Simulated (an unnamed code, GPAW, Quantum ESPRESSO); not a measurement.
# Bands by layer and vacuum level of monolayer Sc2CCl2

Aim: the bands that angle-resolved photoemission would see on monolayer Sc2CCl2, and the vacuum level.

Method: DFT, LDA, plane-wave PAW, default files, scalar-relativistic, in the first sound run; inputs show where later runs differ, in the unnamed code, Quantum ESPRESSO 7.5 and GPAW 26.7.0.

## 1. Set-up

The structure is trigonal, space group P-3m1 (No. 164). The conventional cell has a = 3.444 Å, b = 3.444 Å, c = 10.071 Å, α = 90.00°, β = 90.00°, γ = 120.00°. Sc has 3 C at 2.34 Å and 3 Cl at 2.59 Å nearest. Nearest to Cl lie 3 Sc at 2.59 Å. Nearest to C lie 6 Sc at 2.34 Å. Farther neighbours and most contacts between anions are not listed.

## 2. The crystal that the slab is cut from

The crystal itself, as given and without relaxation, is the reference for what the surface changes.

Contents of input.yaml:

```yaml
crystal:
  lattice:
    - [3.4439292923, 0.0, 0.0]
    - [-1.7219646462, 2.982530256, 0.0]
    - [0.0, 0.0, 10.07121589]
  atoms:
    - { symbol: Sc, position: [0.3333333333, 0.6666666667, 0.37785797] }
    - { symbol: Sc, position: [0.6666666667, 0.3333333333, 0.62214203] }
    - { symbol: Cl, position: [0.3333333333, 0.6666666667, 0.78750444] }
    - { symbol: Cl, position: [0.6666666667, 0.3333333333, 0.21249556] }
    - { symbol: C, position: [0.0, 0.0, 0.5] }
kpoints:
  mp_grid: { grid: [12, 12, 4] }
scf:
  occupations: { method: fermi_dirac, width: 0.02 }
  n_extra_bands: 12
hamiltonian:
  xc: lda
  pseudopotentials: { kind: paw }
output:
  forces: true
  stress: true
  efg: { contact_densities: true }
  dos:
    projected: true
    de: 0.05
    e_range: [-30, 12]
    nscf_kmesh: { grid: [12, 12, 4] }
```

On the command line:

```sh
> dft run input.yaml --threads 8 --pin off --max-ram 14336MiB --backend cpu --events-out ev --progress --plain --runs-dir out
```

Numbers of over 12 decimals in the logs are rounded to 6 here.

The program printed:

```text
scf.n_extra_bands = 12 over 20 filled bands (N_el = 40.0): the run solves 32 bands
Engine: dft, aarch64-unknown-linux-gnu
Pseudopotentials: kind: paw
Pseudopotential: Sc, paw, valence charge 11, recommended cutoff 420 eV (normal), Sc.paw
Pseudopotential: Cl, paw, valence charge 7, recommended cutoff 420 eV (normal), Cl.paw
Pseudopotential: C, paw, valence charge 4, recommended cutoff 420 eV (normal), C.paw
Functional definition: SPW92
  exchange = slater_x
  correlation = pw_c
Crystal: 5 atoms, lattice volume = 103.448 Å³
Basis set: ecut = 420 eV, 2025 PW (Γ)
Bands: 32, of which v1, the nominal top of the filled ones, is band 20 counted from 1 (19 counted from 0)
Symmetry: 12 space group operations
Space group: P-3m1 (ITA 164), of the structure as read, at distance tolerance 4.7e-5 Å
k-points: 69 of 576
Non-local potential: Sc, projectors of the file, l = 0: 3, l = 1: 2, l = 2: 3, l = 3: 1
Non-local potential: Cl, projectors of the file, l = 0: 2, l = 1: 2, l = 2: 2
Non-local potential: C, projectors of the file, l = 0: 2, l = 1: 2, l = 2: 1
PAW form: soft (Blöchl's): semilocal exchange-correlation on the pseudo side does not see the compensation charge
PAW frozen core: Sc, regenerated for the run's functional, and the local potential with it (the file was generated under x = pbe(κ = 0.804, μ = 0.219515), c = pbe(β = 0.066725))
PAW frozen core: Cl, regenerated for the run's functional, and the local potential with it (the file was generated under x = pbe(κ = 0.804, μ = 0.219515), c = pbe(β = 0.066725))
PAW frozen core: C, regenerated for the run's functional, and the local potential with it (the file was generated under x = pbe(κ = 0.804, μ = 0.219515), c = pbe(β = 0.066725))
PAW one-centre angular grid: Sc, 590 points (default); XC on 64 Gauss nodes
PAW one-centre angular grid: Cl, 110 points (default); XC on 64 Gauss nodes
PAW one-centre angular grid: C, 110 points (default); XC on 64 Gauss nodes
Initial density: superposition of atomic densities (neutral atoms: chi_scale 0, normalization atom), corrected by the library's trained network
Initial wavefunctions: pseudopotential atomic-orbital guess
Functional: x = slater, c = lda
SCF iter   1: F=—  HF=-6517.193201 eV  |F-HF|=—  |Δ(HF+E_count)|=         —  Δρ=6.86e-3  dr2=9.90e-2  ethr=1.77e-3  ⟨swp⟩=6.0  Hψ=9625  notcnv=0  defer=125
preconditioner: auto → Resta (q_TF=auto, 2.329 Å⁻¹)  ε∞=4.3  [insulator: Δε(μ)=0.724 eV  Ē_g=9.880 eV  σ=0.020 eV  W_gap=1.00  n_scr=24 (ndim 8)  ℏωp=17.9 eV  f_vac=0.169  D(μ)=0.00/eV (n_scr^D=0)  ε∞_Penn≈4.3]
SCF iter   2: F=—  HF=-6517.172937 eV  |F-HF|=—  |Δ(HF+E_count)|=   2.03e-2  Δρ=3.30e-3  dr2=9.54e-3  ethr=2.48e-4  ⟨swp⟩=1.9  Hψ=3044  notcnv=0  defer=303
SCF iter   3: F=—  HF=-6517.171262 eV  |F-HF|=—  |Δ(HF+E_count)|=   1.68e-3  Δρ=1.34e-3  dr2=1.85e-3  ethr=2.38e-5  ⟨swp⟩=2.0  Hψ=2994  notcnv=0  defer=319
SCF iter   4: F=—  HF=-6517.170974 eV  |F-HF|=—  |Δ(HF+E_count)|=   2.88e-4  Δρ=5.39e-4  dr2=2.89e-4  ethr=4.63e-6  ⟨swp⟩=2.0  Hψ=2579  notcnv=0  defer=319
SCF iter   5: F=—  HF=-6517.170930 eV  |F-HF|=—  |Δ(HF+E_count)|=   4.41e-5  Δρ=1.08e-4  dr2=1.43e-5  ethr=7.22e-7  ⟨swp⟩=2.0  Hψ=2579  notcnv=0  defer=319
SCF iter   6: F=—  HF=-6517.170928 eV  |F-HF|=—  |Δ(HF+E_count)|=   1.20e-6  Δρ=3.24e-5  dr2=1.64e-6  ethr=3.59e-8  ⟨swp⟩=2.0  Hψ=2058  notcnv=0  defer=319
SCF iter   7: F=—  HF=-6517.170928 eV  |F-HF|=—  |Δ(HF+E_count)|=   5.06e-8  Δρ=5.98e-6  dr2=1.18e-7  ethr=4.10e-9  ⟨swp⟩=2.5  Hψ=2685  notcnv=0  defer=319
SCF iter   8: F=-6517.170928 eV  HF=-6517.170928 eV  |F-HF|=5.81e-9  |Δ(HF+E_count)|=   2.61e-8  Δρ=2.32e-6  dr2=1.57e-8  ethr=2.50e-10  ⟨swp⟩=11.5  Hψ=9141  notcnv=0
SCF 1 converged in 8 iterations: F = -6517.170928 eV  dr2 = 1.57e-8
  greatest PAW one-centre occupation: 0.998 electrons in one spin orbital (limit 2), on the Sc atom at site 1 (counted from 0), in its partial waves of l = 0
NSCF: frozen V_eff on 69 k-points
SCF converged after 8 iterations
Free energy (F): -6517.170928 eV
Harris-Foulkes:  -6517.170928 eV  (|F-HF|=5.81e-9)
Internal energy: -6517.170928 eV  (E = F + TS)
E sigma→0 (E₀):  -6517.170928 eV
Fermi energy:    5.831721 eV
--- Per-component energies (eV) ---
  E_band       = -419.316042
  E_kinetic    = 932.526074
  E_local      = -4285.639971  (includes V_loc(G=0)·N_el)
  E_nonlocal   = 255.720441
  E_hartree    = 1737.372800
  E_xc         = -467.941890
  E_vxc        = -562.156824  (∫ρ·V_xc dr)
  E_paw        = -3159.649842  (= ΣΔE_a)
  E_vpaw       = -234.507255  (= ΣTr[D̂ρ^β])
  E_aug_tail   = 0.000224  (compensation charges beyond the density's cutoff)
  E_ewald      = -1530.612427
  E_core_change = 1.053662  (= ΣΔE_core)
  E_smearing   = -0.000000  (= −TS)
  E_closure    = -0.000000  (closes the sum)
  Σ components = -6517.170928   (vs F -6517.170928, Δ=0.00e0)
--- Forces (eV/Å), atoms counted from 1 ---
  atom   1  Sc     0.00000000    -0.00000000     0.05068925
  atom   2  Sc     0.00000000     0.00000000    -0.05068925
  atom   3  Cl    -0.00000000    -0.00000000    -0.44663608
  atom   4  Cl     0.00000000     0.00000000     0.44663608
  atom   5  C      0.00000000     0.00000000     0.00000000
  max |Σ_I F_I| component: 3.24e-17 eV/Å
--- Stress (GPa, compression-positive) ---
       -5.505112      -0.000000       0.000000
       -0.000000      -5.505112      -0.000000
        0.000000      -0.000000      -4.595436
  P = ⅓ Tr σ = -5.2019 GPa (-52.019 kbar)
--- PAW observables at the nuclei: V_zz in 10²¹ V/m², potentials from the cell's mean, atoms counted from 1 ---
  atom   1  Sc V_zz =    +0.241150   η = 0.0000   by run symmetry: allowed
            electrostatic potential = -2365.940863 V   contact ρ = 48233.064956 e/Å³
  atom   2  Sc V_zz =    +0.241150   η = 0.0000   by run symmetry: allowed
            electrostatic potential = -2365.940863 V   contact ρ = 48233.064956 e/Å³
  atom   3  Cl V_zz =    +1.205503   η = 0.0000   by run symmetry: allowed
            electrostatic potential = -1774.883113 V   contact ρ = 23905.778372 e/Å³
  atom   4  Cl V_zz =    +1.205503   η = 0.0000   by run symmetry: allowed
            electrostatic potential = -1774.883113 V   contact ρ = 23905.778372 e/Å³
  atom   5  C  V_zz =    +0.033152   η = 0.0000   by run symmetry: allowed
            electrostatic potential = -414.256033 V   contact ρ = 852.938883 e/Å³
--- Band table (eV; the first three rows and the last of 69) ---
  k-point 0: bands = [... 16 lower, 3.1975, 4.6311, 5.4388, 5.4388, 7.8154, 7.8154, 8.0817, 9.2445, ... 8 higher]
  k-point 1: bands = [... 16 lower, 3.1995, 4.5482, 5.4381, 5.4381, 7.8157, 7.8157, 8.1051, 9.2452, ... 8 higher]
  k-point 2: bands = [... 16 lower, 3.2016, 4.4635, 5.4372, 5.4372, 7.8159, 7.8159, 8.1265, 9.2460, ... 8 higher]
  k-point 68: bands = [... 16 lower, 2.0269, 3.9566, 3.9566, 4.8971, 8.3459, 8.6398, 8.6398, 9.6389, ... 8 higher]
```

It took 2.7 s on 8 threads of Arm Neoverse V2, shared host; peak memory 0.62 GiB; 17 s of CPU time.

Reading the cycles: dr2 is the Hartree energy of the density residual (eV), the measure of convergence; HF is the Harris–Foulkes estimate of the energy, which meets the free energy F at convergence.

This step gave:

- free energy: -6517.1709 eV
- Fermi energy: 5.832 eV
- symmetry operations: 12
- pressure: -5.202 GPa
- gap on the k-mesh: 0.7855 eV
- zero of energy: valence-band maximum
- share of occupied states in no projected shell: 0.0043 of the occupied states in the window

Simulated valence spectra by photon energy, shown to 13 eV, since a deeper line would dwarf them at some energies; the 100 % can be that line's tail at the edge; this run's widths, added to any smearing of the DOS itself: Gaussian 0.35 eV, Lorentzian 0.2 eV. The intensity by binding energy, zero at the valence-band maximum; values in % of the maximum within 13 eV:

| binding energy (eV) | 21.2 eV | 150 eV | 1486.7 eV | 9251.7 eV |
| --- | --- | --- | --- | --- |
| -1.0 | 1.09 | 0.965 | 0.539 | 0.657 |
| -0.5 | 2.24 | 1.91 | 0.851 | 0.946 |
| 0.0 | 12.5 | 10.4 | 3.11 | 2.70 |
| 0.5 | 50.3 | 40.4 | 10.1 | 10.2 |
| 1.0 | 38.6 | 31.2 | 10.2 | 12.8 |
| 1.5 | 29.1 | 22.2 | 10.3 | 13.4 |
| 2.0 | 14.2 | 12.4 | 9.23 | 8.27 |
| 2.5 | 48.4 | 48.1 | 44.6 | 30.5 |
| 3.0 | 64.5 | 64.1 | 61.9 | 47.1 |
| 3.5 | 94.4 | 94.4 | 94.4 | 92.1 |
| 4.0 | 62.2 | 62.2 | 61.6 | 61.7 |
| 4.5 | 56.1 | 56.1 | 55.3 | 52.4 |
| 5.0 | 16.7 | 16.7 | 16.4 | 15.8 |
| 5.5 | 2.99 | 3.12 | 3.12 | 3.55 |
| 6.0 | 1.50 | 1.72 | 1.76 | 2.46 |
| 6.5 | 1.05 | 1.46 | 1.52 | 2.61 |
| 7.0 | 1.09 | 2.28 | 2.28 | 4.60 |
| 7.5 | 5.57 | 18.0 | 16.5 | 34.1 |
| 8.0 | 7.42 | 25.0 | 25.5 | 62.1 |
| 8.5 | 2.87 | 9.94 | 12.7 | 38.1 |
| 9.0 | 0.597 | 1.63 | 2.10 | 6.03 |
| 9.5 | 0.324 | 0.732 | 1.03 | 3.01 |
| 10.0 | 0.238 | 0.518 | 0.845 | 2.67 |
| 10.5 | 0.190 | 0.431 | 0.820 | 2.83 |
| 11.0 | 0.159 | 0.397 | 0.880 | 3.29 |
| 11.5 | - | 0.398 | 1.02 | 4.10 |
| 12.0 | - | 0.435 | 1.27 | 5.45 |
| 12.5 | - | 0.523 | 1.73 | 7.78 |

The spectra weight each projected shell by its atomic cross section (Dirac–Hartree–Slater) and angular factor, for linear light with the analyser at 0° from the polarisation. Broadening, on top of any smearing of the DOS itself: a Gaussian of 0.35 eV and a Lorentzian of 0.2 eV plus 0 times the binding energy (full widths), Fermi edge at 20 K. Curves are cut 10 eV under the photon energy, above any shell that the free atom's threshold puts out of reach, or at the lower edge of the window: 11.2 eV at 21.2 eV, 28.5 eV at 150 eV, 28.5 eV at 1486.7 eV and 28.5 eV at 9251.7 eV. Dipole terms alone, which is rough above 3 keV; no background, satellites or final-state effects.

How the area divides among the shells (%):

| shell | 21.2 eV | 150 eV | 1486.7 eV | 9251.7 eV |
| --- | --- | --- | --- | --- |
| Sc 4s | 0.1 | 0.3 | 0.8 | 2.9 |
| Sc 3p | 0.0 | 50.2 | 61.6 | 30.6 |
| Sc 3d | 11.1 | 9.5 | 0.5 | 0.0 |
| Cl 3s | 0.0 | 9.1 | 21.4 | 59.7 |
| Cl 3p | 68.2 | 25.2 | 13.6 | 4.7 |
| C 2s | 2.0 | 3.6 | 2.0 | 2.0 |
| C 2p | 18.6 | 2.0 | 0.1 | 0.0 |

[end of part 1 of 7]

[Logs are printed without paths, hosts, clocks, repeated set-up lines and the standing remarks that a program may print on its own settings, such as how far it seeks lower states.]

[Hosts, paths, dates, database ids (printed as entryN), source tags and the programs' standing remarks are cut or masked in the printed files.]

[Maps of the electrostatic potential energy from the unnamed code leave out the sawtooth potential of an applied field or a dipole correction, so their vacuum need not be flat; work functions include it.]
